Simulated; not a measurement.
# The antisite La_Li in LiLaO2 (P2_1/c) at charge +2, part 2 of 2

How does the lattice of LiLaO2 (P2_1/c) respond to La_Li at charge +2, and which states lie at the filling edge? The model is a cell of 64 host atoms with 1 Li taken out and 1 La put in.

Plane-wave PAW DFT, PBEsol; relaxation and single points of a defect supercell at fixed charge in a uniform background.

So far: Starting point; Relaxing the atoms, PBEsol.

### Step 3. Single point on the relaxed structure

Level of this step: plane-wave PAW DFT, PBEsol; single point of a charged defect supercell on the structure relaxed with PBEsol.

Defect states can disperse in a cell of this size, so the energy is taken again at a 2×2×2 shifted mesh, on the relaxed structure. This run also reports how far each state near the gap is spread.

The sampling is now a 2×2×2 shifted mesh.

File qp2.point/input.yaml:

```yaml
crystal:
  checkpoint: "../qp2.relax.run"
  host: checkpoint
total_charge: 2
basis:
  ecutwfc: 420
  xc_grid: 2
hamiltonian:
  xc: pbesol
kpoints:
  mp_grid: { grid: [2, 2, 2], shift: [0.5, 0.5, 0.5] }
scf:
  occupations: { method: fermi_dirac, width: 0.01 }
  max_iter: 100
output:
  forces: true
  eigenvalues: true
  charged_corrections:
    epsilon: [4.5, 4.58, 4.51]
    static_epsilon: [[20.94, 0.0, 1.74], [0.0, 19.87, 0.0], [1.74, 0.0, 23.55]]
    defect_position: [0.664295, 0.67611, 0.652774]
  eigenstates: { localisation: true }
  populations: true
checkpoint:
  read: "../qp2.relax.run"
  write: "../qp2.point.run"
  compress: false
  write_wavefunctions: false
  write_every: 100000
```

Run with:

```console
> dft run input.yaml --threads 4 --pin off --max-ram 7536MiB --backend cpu --events-out ev --progress --plain --runs-dir out
```

Numbers of over 12 decimals in the logs are rounded to 6 here.

Log:

```text
[...]
crystal.checkpoint: the structure is that of <dir>, a `relax` run, at its step 11: its result, under pbesol at a charge of 2 e; 64 atoms read, 0 with a starting moment; crystal.structure_sha256 for this input is
La: projections on atomic orbitals take those of the free atom [Kr 4d10] 4f0 5s2 5p6 5d1 6s2, of charge +0.00 (hamiltonian.pseudopotentials.projection_atoms); the dataset's partial waves leave at most 1.9e-5 of an orbital's norm unspanned inside its sphere
[...]
Crystal: 64 atoms, lattice volume = 819.245 Å³
Basis set: ecut = 420 eV, 16015 PW (Γ), exchange–correlation on 150×128×150 points (8 copies of the dense FFT grid, shifted against one another)
Bands: 275, of which v1, the nominal top of the filled ones, is band 211 counted from 1 (210 counted from 0)
Symmetry: 1 space group operations
[...]
k-points: 4 of 8 (time reversal used)
[...]
SCF iter   6: F=-125857.276199 eV  HF=-125857.276199 eV  |F-HF|=1.16e-9  |Δ(HF+E_count)|=   3.24e-8  Δρ=7.73e-7  dr2=6.37e-9  ethr=2.37e-11  ⟨swp⟩=14.0  Hψ=4526  notcnv=0
SCF 1 converged in 6 iterations: F = -125857.276199 eV  dr2 = 6.37e-9
[...]
SCF converged after 6 iterations
Free energy (F): -125857.276199 eV
[...]
Internal energy: -125857.276199 eV  (E = F + TS)
E sigma→0 (E₀):  -125857.276199 eV
Fermi energy:    10.958683 eV
[...]
--- Forces (eV/Å), atoms counted from 1 ---
  atom   1  Li    -0.00001785     0.00387747     0.00070258
  atom   2  Li    -0.00238044    -0.00235452    -0.00294649
  [... 3 atoms left out ...]
  atom   6  Li     0.00002994     0.00435144     0.00338730
  [... 5 atoms left out ...]
  atom  12  La     0.01850294     0.00089078    -0.00583766
  [... 14 atoms left out ...]
  atom  27  La     0.01055934     0.00755552     0.00133644
  atom  28  La    -0.01505375     0.00128435     0.01037355
  [... 3 atoms left out ...]
  atom  32  La     0.00201563     0.00581318    -0.00338111
  [... 7 atoms left out ...]
  atom  40  O      0.01024964    -0.00724538    -0.00274668
  [... 3 atoms left out ...]
  atom  44  O     -0.02207093    -0.00045853    -0.01120900
  [... 7 atoms left out ...]
  atom  52  O     -0.00582306     0.01823953    -0.00447399
  [... 3 atoms left out ...]
  atom  56  O     -0.00005759    -0.00069165     0.00807114
  atom  57  O     -0.00259666     0.00068952     0.00394017
  [... 7 atoms left out ...]
  max |Σ_I F_I| component: 7.59e-6 eV/Å
--- Charged-cell corrections in eV (Makov–Payne, q = +2.000 e, ε = [4.500, 4.580, 4.510] of the electrons, [[20.940, 0.000, 1.740], [0.000, 19.870, 0.000], [1.740, 0.000, 23.550]] with the ions) ---
[...]
F Makov-Payne    = n/a  (the rows are of the electrons' constant alone; dft place-levels tells what screens the charge)
[...]
--- Band table (eV) ---
[...]
[... further k-points left out ...]
--- Löwdin populations: 64 sites ---
  site symbol       q [e]
     0     Li      2.2593
     1     Li      2.2517
  [... 3 atoms left out ...]
     5     Li      2.2534
  [... 5 atoms left out ...]
    11     La     10.3483
  [... 14 atoms left out ...]
    26     La     10.2116
    27     La     10.1660
  [... 3 atoms left out ...]
    31     La     10.1656
  [... 7 atoms left out ...]
    39      O      6.4883
  [... 3 atoms left out ...]
    43      O      6.6028
  [... 7 atoms left out ...]
    51      O      6.5586
  [... 3 atoms left out ...]
    55      O      6.5924
    56      O      6.6796
  [... 7 atoms left out ...]
  spilling = 0.004098 (of n_electrons = 422.000000)
```

Wall time 78 s (4 threads of Arm Neoverse V1, shared host); peak memory 4.3 GiB.

Under PBEsol at a 2×2×2 shifted mesh the largest force component on this structure is 0.02 eV/Å.

From eigenstates.tsv, first k-point; energies on the run's zero. The participation number counts the atoms that a state is spread over, of 64; bands count from 0.

```
spin  band  energy (eV)  occupation  participation  largest share on  share
both   205        8.841        2.00           33.1               O62   0.06
both   206        8.857        2.00           33.0               O61   0.06
both   207        8.890        2.00           23.8               O64   0.09
both   208        8.951        2.00           33.0               O51   0.06
both   209        8.969        2.00           26.6               O35   0.09
both   210        9.056        2.00           26.8               O64   0.09
both   211       12.798        0.00           13.6              La12   0.22
both   212       12.949        0.00           12.9              La32   0.20
both   213       13.100        0.00           19.9              La12   0.14
both   214       13.134        0.00           22.2              La12   0.13
both   215       13.223        0.00           38.1              La28   0.06
```

Under PBEsol at the first k-point of a 2×2×2 shifted mesh, the highest filled state is spread over 27 of 64 atoms, and the lowest empty one, 3.74 eV above it, is spread over 14 of 64 atoms.

Valence electrons by atom (Löwdin), nearest atoms first, with the excess over far atoms of the same element, which can also hold differences between inequivalent host sites (the log counts sites from 0):

```
atom  distance from the centre (Å)  electrons  excess
La12                          0.43     10.348   0.146
 O44                          2.06      6.603  -0.064
 O56                          2.12      6.592  -0.074
 O52                          2.22      6.559  -0.108
 O40                          2.29      6.488  -0.179
 O57                          2.78      6.680   0.013
La32                          2.91     10.166  -0.037
 Li6                          3.18      2.253   0.002
```

### Step 4. A variation

A result that moves with a numerical setting isn't converged in it, so settings are changed against the first run's last step.

File qp2.try0/input.yaml:

```yaml
crystal:
  lattice:
    - [-7.10172383, 6.15869257, 5.67639954]
    - [4.55785073, -6.15869257, 5.72242795]
    - [7.10172383, 6.15869257, -5.67639954]
  atoms:
    - { symbol: Li, position: [0.30824574, 0.29612077, 0.33516967] }
    - { symbol: Li, position: [0.33529903, 0.82909125, 0.8479591] }
[... 3 atom lines left out ...]
    - { symbol: Li, position: [0.01949643, 0.92236484, 0.760565] }
[... 5 atom lines left out ...]
    - { symbol: La, position: [0.61590343, 0.62738457, 0.62142603] }
[... 7 atom lines left out ...]
    - { symbol: La, position: [0.82232212, 1.00899422, 0.61249216] }
[... 6 atom lines left out ...]
    - { symbol: La, position: [0.69297986, 0.01923244, 0.89985957] }
    - { symbol: La, position: [0.69222169, 0.48979562, 0.36255994] }
[... 3 atom lines left out ...]
    - { symbol: La, position: [0.89535929, 0.75264612, 0.95057357] }
[... 7 atom lines left out ...]
    - { symbol: O, position: [0.60721442, 0.71206928, 0.8380923] }
[... 3 atom lines left out ...]
    - { symbol: O, position: [0.86736481, 0.93670523, 0.83063266] }
[... 7 atom lines left out ...]
    - { symbol: O, position: [0.58565933, 0.70406061, 0.45054099] }
[... 3 atom lines left out ...]
    - { symbol: O, position: [0.79074788, 0.55550209, 0.63708035] }
    - { symbol: O, position: [0.42679863, 0.32509117, 0.5320027] }
[... 6 atom lines left out ...]
    - { symbol: O, position: [0.719719, 0.94402298, 0.3519238] }
  host:
    repeats: [1, 1, 1]
    atoms:
      - { symbol: Li, position: [0.33570452, 0.3238903, 0.34722589] }
      - { symbol: Li, position: [0.33570452, 0.8238903, 0.84722589] }
      # ... 62 more atoms of the perfect host
total_charge: 2
basis:
  ecutwfc: 420
  xc_grid: 2
hamiltonian:
  xc: pbesol
kpoints:
  mp_grid: { grid: [1, 1, 1], shift: [0.0, 0.0, 0.0] }
scf:
  occupations: { method: fixed }
  algorithm: direct_min
  max_iter: 100
output:
  forces: true
  eigenvalues: true
  charged_corrections:
    epsilon: [4.5, 4.58, 4.51]
    static_epsilon: [[20.94, 0.0, 1.74], [0.0, 19.87, 0.0], [1.74, 0.0, 23.55]]
    defect_position: [0.664295, 0.67611, 0.652774]
```

Log:

```text
[...]
davidson cushion auto → on  (no smearing: the cushion is to keep the highest requested band from converging to the state above it; pin scf.eigensolver.cushion to override)
Crystal: 64 atoms, lattice volume = 819.245 Å³
Basis set: ecut = 420 eV, 16015 PW (Γ), exchange–correlation on 150×128×150 points (8 copies of the dense FFT grid, shifted against one another)
Bands: 275, of which v1, the nominal top of the filled ones, is band 211 counted from 1 (210 counted from 0)
Symmetry: 1 space group operations
[...]
k-points: 1
[...]
SCF iter   1: F=—  HF=-125857.205357 eV  |F-HF|=—  |Δ(HF+E_count)|=         —  Δρ=6.31e-3  dr2=3.27e-1  ethr=1.77e-3  ⟨swp⟩=5.0  Hψ=1420  notcnv=0
[...]
SCF iter   3: F=—  HF=-125857.171630 eV  |F-HF|=—  |Δ(HF+E_count)|=   2.32e-1  Δρ=1.95e-3  dr2=3.49e-2  ethr=6.64e-6  ⟨swp⟩=5.0  Hψ=1620  notcnv=0  defer=62
eigensolver tolerance schedule calibrated: the retry pair's looser diagonalisation under-reported the residual by θ = 0.20 (0.18/decade); [...]
SCF iter   4: F=—  HF=-125857.163869 eV  |F-HF|=—  |Δ(HF+E_count)|=   7.76e-3  Δρ=3.30e-4  dr2=1.67e-3  ethr=2.46e-6  ⟨swp⟩=4.0  Hψ=829  notcnv=0  defer=64
[...]
SCF iter   9: F=-125857.163294 eV  HF=-125857.163294 eV  |F-HF|=7.39e-9  |Δ(HF+E_count)|=   1.14e-8  Δρ=8.65e-7  dr2=8.06e-9  ethr=3.38e-12  ⟨swp⟩=5.0  Hψ=963  notcnv=0  defer=64
SCF 1 converged in 9 iterations: F = -125857.163294 eV  dr2 = 8.06e-9
  Residual-converged pass: ⟨swp⟩=2.0  Hψ=529  notcnv=0  max |occ|·‖R‖ = 4.8e-6 eV (tolerance 6.7e-6 eV)  dr2=8.71e-9  dr2_onsite=3.45e-10  max |Δocc| = 0.0e0
[...]
SCF converged after 9 iterations
Stability not checked: this state was not tested for a lower state beside it, because a direct minimisation reached the state, and no test of it is asked (direct_minimisation; see scf.lower_state_search)
Free energy (F): -125857.163294 eV
[...]
Internal energy: -125857.163294 eV  (E = F + TS)
E sigma→0 (E₀):  -125857.163294 eV
Fermi energy:    9.147822 eV
[...]
--- Forces (eV/Å), atoms counted from 1 ---
  atom   1  Li     0.00252088     0.01630790     0.00530330
  atom   2  Li     0.00030411    -0.00247333    -0.00621933
  [... 3 atoms left out ...]
  atom   6  Li    -0.00132086     0.00360905     0.00871711
  [... 5 atoms left out ...]
  atom  12  La     0.01745338    -0.03119798    -0.03305984
  [... 14 atoms left out ...]
  atom  27  La     0.01581672    -0.01163598     0.01817780
  atom  28  La    -0.02386081     0.00264777     0.03943540
  [... 3 atoms left out ...]
  atom  32  La     0.01535905    -0.00577125    -0.00858472
  [... 7 atoms left out ...]
  atom  40  O     -0.00269296    -0.01565497     0.01840994
  [... 3 atoms left out ...]
  atom  44  O     -0.02465318     0.02280710    -0.01714023
  [... 7 atoms left out ...]
  atom  52  O     -0.02480727     0.02776447     0.02078705
  [... 3 atoms left out ...]
  atom  56  O      0.01817030    -0.01380974    -0.01665811
  atom  57  O     -0.00482334     0.00146579     0.00036845
  [... 7 atoms left out ...]
  max |Σ_I F_I| component: 1.20e-5 eV/Å
[...]
--- Band table (eV) ---
[...]
```

Run time: 43 s. Hardware: 4 threads; peak memory 1.2 GiB.

The change under test: scf.algorithm = "direct_min" and kpoints.mp_grid.shift = [0.0, 0.0, 0.0] (was [0.25, 0.25, 0.25]). Keys that steer the run, such as step limits, occupations and the start, can differ too, as the input shows.

The energy moves by 0.158 eV against the sound run on this structure.

### Step 5. Outcome

```
charge                                                                 : +2
total moment                                                           : none, the run has no spin polarisation
energy gained in the first finished relaxation of this state as set up : 4.71 eV, from the randomly displaced start
largest displacement from the ideal sites                              : 0.58 Å
neighbours of La12                                                     : O 2.21, O 2.23, O 2.27, O 2.40, O 2.48, Li 2.92 Å
move of La12 off its site                                              : 0.43 Å
highest filled state at the first k-point                              : spread over 27 of 64 atoms
lowest empty state at the first k-point                                : 3.74 eV above it, spread over 14 of 64 atoms
```

What this shows: At charge +2 the cell relaxes by 4.71 eV from its start (a figure that depends in part on that start) in its first finished relaxation; after the last one (PBEsol) atoms stand up to 0.58 Å from the ideal sites; at the first k-point the highest filled state is spread over 27 of 64 atoms and the lowest empty one lies 3.74 eV above it. The energy fell by 4.714 eV from the randomly displaced start; against the sites as typed, Li11 ends farthest off, by 0.58 Å, once the mean shift is taken out. Limits: PBEsol makes the gap too small and tends to spread out bound carriers; spin–orbit coupling, which can matter with heavy atoms, is left out.

[Logs are printed without paths, hosts, clocks, repeated set-up lines and the standing remarks that a program may print on its own settings, such as how far it seeks lower states.]

[Hosts, paths, dates, database ids (printed as entryN), source tags and the programs' standing remarks are cut or masked in the printed files.]

[A defect's name tells the site on which it was built; relaxed atoms can leave that site.]

[For some hosts the program warned that the k-mesh of the response run may be too coarse for force constants and the static dielectric constant; such warnings are not shown here.]
